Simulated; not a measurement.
# Bi_Ga (−1) in a 54-atom cell of GaN (F-43m), part 2 of 2

One charge state (−1) of a substitutional impurity in GaN (F-43m), run in a cell of 54 host atoms with 1 Ga taken out and 1 Bi put in.

Plane-wave PAW DFT, r2SCAN; relaxation and single points of a defect supercell at fixed charge in a uniform background.

So far: Starting point; Relaxation, r2SCAN.

### 3. Single point on the relaxed structure

Level of this step: plane-wave PAW DFT, r2SCAN; single point of a charged defect supercell on the structure relaxed with r2SCAN; PAW set soft_1.

This run also reports how far each state near the gap is spread, and the spin density at the nuclei.

The input, qm1_M1.point/input.yaml:

```yaml
crystal:
  checkpoint: "../qm1_M1.relax.run"
  host: checkpoint
total_charge: -1
basis:
  ecutwfc: 500
  xc_grid: 2
hamiltonian:
  xc: r2scan
  pseudopotentials: { kind: paw, paw: { folder: soft_1 } }
kpoints:
  mp_grid: { grid: [2, 2, 2], shift: [0.5, 0.5, 0.5] }
magnetization:
  spin_polarized: true
  initial_magnetization: 1
  spin_locking: { lock_magnetization: hard }
scf:
  occupations: { method: fixed }
  max_iter: 80
output:
  forces: true
  eigenvalues: true
  charged_corrections:
    epsilon: 6.0
    static_epsilon: 10.56
    defect_position: [0.333333, 0.666667, 0.666667]
  eigenstates: { localisation: true }
  populations: true
  efg: {}
  band_densities: [{ bands: [v1, v1] }, { bands: [c1, c1] }]
  write_density: true
  write_potential: true
  volumetric_format: npy
checkpoint:
  read: "../qm1_M1.relax.run"
  write: "../qm1_M1.point.run"
  compress: false
  write_wavefunctions: false
  write_every: 100000
```

Started as:

```bash
$ dft run input.yaml --threads 4 --pin off --max-ram 7536MiB --backend cpu --events-out ev --progress --plain --runs-dir out
```

Numbers of over 12 decimals in the logs are rounded to 6 here.

Output:

```text
[...]
crystal.checkpoint: the structure is that of <dir>, a `relax` run, at its step 6: its result, under r2scan at a charge of -1 e; 54 atoms read, 0 with a starting moment; crystal.structure_sha256 for this input is
Bi: output.efg is read without spin–orbit coupling, which moves field gradients at and beside such atoms by some per cent and up to a factor of two; PAW files take it under magnetization.noncollinear and magnetization.spin_orbit
[...]
Crystal: 54 atoms, lattice volume = 614.353 Å³
Basis set: ecut = 500 eV, 15593 PW (Γ), exchange–correlation on 144×144×144 points (8 copies of the dense FFT grid, shifted against one another)
Bands: 299, of which v1, the nominal top of the filled ones, is band 245 counted from 1 (244 counted from 0)
Symmetry: 1 space group operations
[...]
k-points: 4 of 8 (time reversal used)
[...]
Stability of the state it starts from, as read at its close in the collinear treatment: not read, because the mixer in use, unlike msr1, does not test its closes by its own steps (another_mixer); its run was given moments
Starting moments: Σ|m| = 1 μB on 54 of 54 sites; this step starts from the density that it was given
[...]
SCF iter   1: F=—  HF=-121366.317483 eV  |F-HF|=—  |Δ(HF+E_count)|=         —  Δρ=1.04e-6 (↑1.02e-6 ↓1.04e-6)  dr2=2.25e-8  dr2_τ=1.07e-10  dr2_m=5.47e-12  M=1.000 μB ∫|m|=1.036 μB  β_m=1.20  ethr=1.46e-11  ⟨swp⟩=3.0  Hψ=5892  notcnv=0
[...]
SCF iter   2: F=-121366.317483 eV  HF=-121366.317483 eV  |F-HF|=2.00e-8  |Δ(HF+E_count)|=   2.09e-8  Δρ=8.24e-7 (↑8.24e-7 ↓8.21e-7)  dr2=1.39e-8  dr2_τ=6.39e-11  dr2_m=7.84e-13  M=1.000 μB ∫|m|=1.036 μB  ethr=4.59e-12  ⟨swp⟩=6.0  Hψ=10563  notcnv=0
SCF 1 converged in 2 iterations: F = -121366.317483 eV  dr2 = 1.39e-8
[...]
this state was not tested for a lower state beside it, because the mixer in use, unlike msr1, does not test its closes by its own steps (another_mixer; see scf.mixing.algorithm and scf.lower_state_search)
SCF converged after 2 iterations
Magnetization: 1.0000 μB (245.0000 up, 244.0000 down)
Absolute magnetization: 1.0253 μB (∫|ρ↑−ρ↓|, with the PAW one-centre terms)
[...]
Per-site moments (μB) at R_I (Å): [(0.00298786, 0.803363), (0.011918, 0.803470), (0.00272548, 0.803803), [... 51 left out ...]
Free energy (F): -121366.317483 eV
[...]
Internal energy: -121366.317483 eV  (E = F + TS)
E sigma→0 (E₀):  -121366.317483 eV
Fermi energy:    13.087104 (↑ 13.329666, ↓ 11.750013) eV
[...]
--- Forces (eV/Å), atoms counted from 1 ---
  atom   1  Ga    -0.00237017    -0.00269037     0.00036982
  atom   2  N      0.00251634     0.00218649    -0.00292958
  [... 2 atoms left out ...]
  atom   5  Ga    -0.00573164     0.00029572     0.00162198
  [... 7 atoms left out ...]
  atom  13  Ga    -0.00766939     0.00455242     0.00041817
  [... 4 atoms left out ...]
  atom  18  N     -0.00855918    -0.00003542     0.00490036
  [... 2 atoms left out ...]
  atom  21  Ga     0.00459897    -0.00619913    -0.00101620
  [... 3 atoms left out ...]
  atom  25  Ga     0.00381546    -0.00975635    -0.00008948
  [... 4 atoms left out ...]
  atom  30  N     -0.00283042    -0.00472759     0.00066829
  [... 3 atoms left out ...]
  atom  34  N      0.01038914     0.00932943    -0.01419360
  atom  35  Bi     0.00074349    -0.00374598    -0.00673314
  atom  36  N     -0.00618054    -0.00648316    -0.00440486
  [... 10 atoms left out ...]
  atom  47  Ga     0.00324010    -0.00563300     0.00069697
  [... 7 atoms left out ...]
  max |Σ_I F_I| component: 2.89e-3 eV/Å
--- PAW observables at the nuclei: V_zz in 10²¹ V/m², potentials from the cell's mean, atoms counted from 1 ---
  [... 8 lines on atoms farther from the defect left out ...]
  atom   5  Ga V_zz =    -2.388644   η = 0.8853   by run symmetry: allowed
            electrostatic potential = -4135.857529 V   contact ρ = 191345.785595 e/Å³   contact ρ_s (e/Å³): all electrons +0.299417, valence +0.291654
  [... 14 lines on atoms farther from the defect left out ...]
  atom  13  Ga V_zz =    -2.409984   η = 0.9024   by run symmetry: allowed
[...]
atom  18  N  V_zz =    -2.659369   η = 0.0553   by run symmetry: allowed
[...]
atom  21  Ga V_zz =    -2.465747   η = 0.8675   by run symmetry: allowed
[...]
atom  25  Ga V_zz =    -2.397779   η = 0.9034   by run symmetry: allowed
[...]
atom  30  N  V_zz =    -2.642064   η = 0.0553   by run symmetry: allowed
[...]
atom  34  N  V_zz =    -2.769968   η = 0.0558   by run symmetry: allowed
[...]
atom  35  Bi V_zz =    +4.833333   η = 0.2551   by run symmetry: allowed
[...]
atom  36  N  V_zz =    -3.298449   η = 0.0034   by run symmetry: allowed
[...]
atom  47  Ga V_zz =    -2.381813   η = 0.8858   by run symmetry: allowed
[...]
--- Charged-cell corrections in eV (Makov–Payne, q = -1.000 e, ε = 6.000 of the electrons, 10.560 with the ions) ---
[...]
E_corr1          = +0.407697  (monopole, q²α_M/2εL)
  F Makov-Payne    = n/a  (the rows are of the electrons' constant alone; dft place-levels tells what screens the charge)
[...]
--- Band table (eV; the first three rows and the last of 8) ---
[...]
[... further k-points left out ...]
--- Löwdin populations: 54 sites ---
  site symbol       q [e]    m [muB]
     0     Ga     12.1886     0.0193
     1      N      5.8163     0.0149
  [... 2 atoms left out ...]
     4     Ga     12.2082     0.0191
  [... 7 atoms left out ...]
    12     Ga     12.2075     0.0184
  [... 4 atoms left out ...]
    17      N      5.8653     0.0399
  [... 2 atoms left out ...]
    20     Ga     12.2085     0.0191
  [... 3 atoms left out ...]
    24     Ga     12.2075     0.0184
  [... 4 atoms left out ...]
    29      N      5.8652     0.0402
  [... 3 atoms left out ...]
    33      N      5.8662     0.0378
    34     Bi     13.7503     0.1337
    35      N      5.8701     0.0373
  [... 10 atoms left out ...]
    46     Ga     12.2081     0.0191
  [... 7 atoms left out ...]
  spilling = 0.001903 (of n_electrons = 489.000000)
--- Band densities, each state counted as filled ---
  window                                       electrons  max residual (eV)  cut levels
  bands: [v1, v1]                    1.000000 + 1.000000             2.4e-5           0
  bands: [c1, c1]                    1.000000 + 1.000000             2.6e-5           0
```

Wall time 1.8 min (4 threads of Arm Neoverse V2, shared host); peak memory 4.8 GiB; 6.9 min of CPU time.

States next to the filling edge at the first k-point, on the run's own zero (eigenstates.tsv). The participation number counts the atoms that a state is spread over, of 54; bands count from 0.

```csv
spin,band,energy (eV),occupation,participation,largest share on,share
down,238,9.093,1.00,29.5,N34,0.08
down,239,9.307,1.00,34.8,N42,0.06
down,240,9.308,1.00,34.8,N50,0.05
down,241,9.765,1.00,33.2,N42,0.06
down,242,9.767,1.00,33.1,N50,0.06
down,243,11.443,1.00,7.9,N36,0.18
down,244,12.845,0.00,51.3,N10,0.03
down,245,13.957,0.00,22.0,Bi35,0.15
down,246,13.960,0.00,15.7,Bi35,0.20
down,247,13.985,0.00,16.3,Bi35,0.19
down,248,14.504,0.00,51.1,Ga9,0.03
up,239,9.284,1.00,35.0,N42,0.06
up,240,9.286,1.00,34.9,N50,0.05
up,241,9.741,1.00,33.5,N42,0.06
up,242,9.742,1.00,33.4,N50,0.06
up,243,11.337,1.00,7.9,N36,0.19
up,244,12.786,1.00,51.2,Bi35,0.03
up,245,13.723,0.00,13.5,Bi35,0.22
up,246,13.761,0.00,14.2,Bi35,0.21
up,247,13.848,0.00,21.6,Bi35,0.15
up,248,14.444,0.00,50.7,Ga9,0.03
up,249,14.632,0.00,49.1,Ga11,0.03
```

Valence electrons by atom (Löwdin), nearest atoms first, with the excess over far atoms of the same element, which can also hold differences between inequivalent host sites (the log counts sites from 0):

```csv
atom,distance from the centre (Å),electrons,excess
Bi35,0.05,13.750,-
N18,2.24,5.865,0.047
N30,2.24,5.865,0.047
N34,2.26,5.866,0.048
N36,2.31,5.870,0.052
Ga5,3.22,12.208,0.026
Ga13,3.22,12.208,0.025
Ga25,3.22,12.207,0.025
```

The atoms' spheres hold 0.41 of the 1 μB, none over 0.04 μB.

Isotropic hyperfine couplings from the contact spin densities (Fermi contact term with core polarisation, no dipolar part), the largest:

```csv
atom,isotope,distance from the centre (Å),contact spin density (e/Å³),A (MHz)
Ga9,69Ga,5.51,0.811,129.3
Ga11,69Ga,5.50,0.678,108.0
Ga27,69Ga,5.51,0.671,106.9
Ga15,69Ga,5.50,0.671,106.9
Ga43,69Ga,4.50,0.574,91.6
Ga1,69Ga,4.50,0.574,91.5
Ga39,69Ga,4.50,0.574,91.5
Ga3,69Ga,4.50,0.572,91.2
Ga45,69Ga,4.50,0.572,91.1
Ga7,69Ga,4.50,0.568,90.5
```

Spin density in the ac plane at fractional y = 0.667, through the centre, with atoms of Ga and Bi within 0.45 Å of it.

Ten even steps from '0' (-0.49 × 1e-2 e/Å³) to '9' (1.68 × 1e-2 e/Å³), each cell a mean:
```
223444442222222222122222222
223456654222222222222223333
322357765322333222222222333
332236886322333322222222333
333225887422343322222222233
223323543322232222222222222
222222345432222222222222222
122222346753443322222222222
223333333663676542222222222
223333432344798754322222222
222333433334689764322222222
222223333222346764222222222
223222333222223554223422222
223322233222322244323432222
222222222222332222222332222
022222222122333222222222220
122222222222333332222222232
222222222222233332222222223
222222222222223332222222222
222222222222222222222222222
234422222222222222222222222
223432222222222222222222222
222222222222222222222222222
222222322222222221022222222
```
Columns run along a (9.5 Å), rows up along c (9.5 Å). Atoms in or near the plane, at fractional coordinates: Ga at (0.00, 0.00), Ga at (0.00, 0.33), Ga at (0.00, 0.67), Ga at (0.33, 0.00), Ga at (0.33, 0.33), Bi at (0.34, 0.67), Ga at (0.67, 0.00), Ga at (0.67, 0.33), Ga at (0.67, 0.67).

Valence density in the ac plane at fractional y = 0.667, through the centre, with atoms of Ga and Bi within 0.45 Å of it. It is the smooth field of the valence electrons, not physical close to the nuclei.

Ten steps, logarithmic in the rise over the least value, from '0' (0 e/Å³) to '9' (38 e/Å³), each cell a mean:
```
863100015873100026873100026
332000001332100001342100001
111000000111100000111100000
121100000011210000112110000
122110111111221000122211000
122211233311121112112221122
421111355542111146521221246
951101246653100148972111159
862000135664200015874100026
332000013444200001342100001
111100000122100000111100000
112100000011100000112110000
122211000011110000122211000
112221111112221111112221112
521221246421221136521221246
962111159962111148962111149
873100026973100126973100026
342100002442100001442100001
111100000111100000111100000
112110000112110000112110000
122211000122211000122211000
112221122112221112112221122
521221247631221246521221257
962111148962111149962111159
```
Columns run along a (9.5 Å), rows up along c (9.5 Å). Atoms in or near the plane, at fractional coordinates: Ga at (0.00, 0.00), Ga at (0.00, 0.33), Ga at (0.00, 0.67), Ga at (0.33, 0.00), Ga at (0.33, 0.33), Bi at (0.34, 0.67), Ga at (0.67, 0.00), Ga at (0.67, 0.33), Ga at (0.67, 0.67).

Electrostatic potential energy in the ac plane at fractional y = 0.667, through the centre, with atoms of Ga and Bi within 0.45 Å of it. With pseudopotentials it is smooth inside the atoms' cores, unlike the true potential.

Ten even steps from '_' (-19 eV) to '@' (50 eV), each cell a mean:
```
@@%%----====----**@@%%==--====----**@@%%==--====----##
====----======----====----======----==++----======----
--------==========--------==========--------==========
========================================--============
==----====----::::--====--======----====::::====----==
------====--..______::======--------------::----------
++----====--__________::======--++##**------------++%%
@@**--====--..__________::====--==@@@@##----====--**@@
@@%%----====--__________..--==----**@@@@==--====----##
====----======--________..--====----==++----======----
--------========--::....::--========--------==========
====--================--================--============
====::::======--================--======::::====------
------::------::----====--====--::--------::----------
**------------++##++------------==##++------==----++##
@@**----====--++@@@@**--======--++@@@@##----====--++@@
@@%%==--====----##@@%%==--====----##@@@@==--====----##
==++----======----++++----======----==++----======----
--------========----------==========--------==========
====--================--================--============
====::::====------====::::====------====::::====------
------::----------------::----------------::----::----
**------==----++%%##------==----++##**------==----**%%
@@**--======--++@@@@##----====--++@@@@##----====--++@@
```
Columns run along a (9.5 Å; values clipped at the 3rd and 97th percentile), rows up along c (9.5 Å). Atoms in or near the plane, at fractional coordinates: Ga at (0.00, 0.00), Ga at (0.00, 0.33), Ga at (0.00, 0.67), Ga at (0.33, 0.00), Ga at (0.33, 0.33), Bi at (0.34, 0.67), Ga at (0.67, 0.00), Ga at (0.67, 0.33), Ga at (0.67, 0.67).

From the caveats of place-levels on the r2SCAN run of this state at a 2×2×2 shifted mesh, each cut to its opening words:

- charge −1 (1 μB): it parts from the run at its places by a charge that spreads by about 2.2 Å along one vector (1.3 Å or more is wide), by its potential at epsilon 6, taken for [...]
- charge −1 (1 μB): a band-filling correction moves a carrier to the host's band edge, which changes its energy by -1.336 eV
- charge −1 (1 μB): its alignment with the host at atomic sites is doubtful: the mean over the far sites moves by +0.1928 eV from their farther parts to their nearer, more than [...]
- charge −1 (1 μB): flagged: stability check not made

### 4. What came out

- charge: −1
- total moment: 1.00 μB, locked in the input
- energy gained in the first finished relaxation of this state as set up: 4.74 eV, from the randomly displaced start
- largest displacement from the ideal sites: 0.36 Å
- neighbours of Bi35: N 2.26, N 2.27, N 2.27, N 2.27, Ga 3.19, Ga 3.19, Ga 3.20, Ga 3.21, Ga 3.21, Ga 3.22, Ga 3.22, Ga 3.23, Ga 3.23 Å
- move of Bi35 off its site: 0.05 Å
- states at the filling edge: highest filled above lowest empty

In words: At charge −1 the cell relaxes by 4.74 eV from its start (a figure that depends in part on that start) in its first finished relaxation; after the last one (r2SCAN) atoms stand up to 0.36 Å from the ideal sites. place-levels (r2SCAN) holds charge −1 at 1 μB, and puts (0/−1) at 2.25 eV (with band filling) above the valence top, with a gap of 2.17 eV. The energy fell by 4.744 eV from the randomly displaced start; against the sites as typed, N36 ends farthest off, by 0.36 Å, once the mean shift is taken out. Against a neutral run at the same places, place-levels reads the difference in charge as wide (2.17 Å where it is widest against the cell, wide from 1.35 Å); the carrier so read can be that of either run. Under r2SCAN at a 2×2×2 shifted mesh, the highest filled level lies above the lowest empty one, over k-points or spin channels, which fixed occupations don't describe. Under r2SCAN at a 2×2×2 shifted mesh, the place-levels run that reads this state adds a band-filling term of -1.34 eV, which it does where it finds carriers beyond a band edge of the host. Under r2SCAN the spin or a carrier reads as spread out; as far as it is, those hyperfine couplings shrink as the cell grows and aren't those of a centre alone. What this leaves open: r2SCAN makes the gap too small and tends to spread out bound carriers; spin–orbit coupling, which can matter with heavy atoms, is left out.

[Logs are printed without paths, hosts, clocks, repeated set-up lines and the standing remarks that a program may print on its own settings, such as how far it seeks lower states.]

[Hosts, paths, dates, database ids (printed as entryN), source tags and the programs' standing remarks are cut or masked in the printed files.]

[A defect's name tells the site on which it was built; relaxed atoms can leave that site.]

[For some hosts the program warned that the k-mesh of the response run may be too coarse for force constants and the static dielectric constant; such warnings are not shown here.]
